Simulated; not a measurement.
## TiC (Fm-3m): free strain along [001] against strain, fitted and tested on a withheld row

The database entry behind the starting cell differs from later determinations by our own check (0.1 to 0.3 % short, probably kX units), so it need not match the best structure at ambient conditions.

System: TiC (Fm-3m), 1 C and 1 Ti in the cell. From the study “TiC (Fm-3m): modes against biaxial strain in the (001) plane”.

Method: DFT PBEsol, scalar-relativistic, plane waves, PAW; PAW set soft_1. Settings shared by all rows: cutoff 420 eV, 16×16×16 k-mesh. The PAW files were made for PBE; the program adapts parts of them to the functional of the run, but their partial waves stay those of PBE, an approximation that was not tested in this session. Only the zone centre was solved, so an instability at another wavevector cannot show here.

Stress is positive in compression; energies are extrapolated to zero smearing, and E0 is that at rest; the edges not held and the atoms are relaxed in each cell; all runs use 16×16×16 k points and Methfessel-Paxton smearing of 0.2 eV.

The table, with one value held back:

```csv
strain (%),free strain along [001] (%)
-4,1.928
-3,1.426
-2,0.938
-1,0.463
0,0.000
1,-0.443
2,-0.858
3,-1.248
4,?
```

**Question.** Fit the rows given and predict the free strain along [001] at strain = 4 %.

**Law.** A free edge answers a strain in proportion at first, so a cubic holds the ratio and its change. In symbols, y = c0 + c1 x + c2 x² + c3 x³, both in %, with free strain along [001] in %.

**Fit.** Least squares on 8 rows gives c0 = -2.2511e-4, c1 = -0.45159, c2 = 0.010019 and c3 = 6.1616e-4.

```csv
strain (%),computed,fit,computed − fit
-4,1.928,1.9270,0.0010
-3,1.426,1.4281,-0.0021
-2,0.938,0.9381,-0.0001
-1,0.463,0.4608,0.0022
0,0.000,-0.0002,0.0002
1,-0.443,-0.4412,-0.0018
2,-0.858,-0.8584,0.0004
3,-1.248,-1.2482,0.0002
```

At zero strain the ratio is −c1 = 0.452, which for a (001) plane of a cubic crystal is 2 C12/C11.

**Prediction.** At strain = 4 % the law predicts -1.6068 %. The computed value is -1.616 %, 0.0092 below the prediction (0.6 % of it). The row lies beyond the fitted rows, so this is an extrapolation. The miss is 7 times the rms residual of the fit, 0.0013.

Wall times in the study that this comes from, which may hold more runs than are used here (PBEsol, TiC, 2 atoms, k-mesh 16×16×16, cutoff 420 eV), all on 4 threads of AMD EPYC 9R45 (Zen 5), shared host:

| run | runs | wall time |
| --- | --- | --- |
| cell relaxation | 10 | 1.1 to 3.6 s each |
| DFPT phonons | 9 | 2.6 to 6.5 s each |

[Logs are printed without paths, hosts, clocks, repeated set-up lines and the standing remarks that a program may print on its own settings, such as how far it seeks lower states.]

[Hosts, paths, dates, database ids (printed as entryN), source tags and the programs' standing remarks are cut or masked in the printed files.]
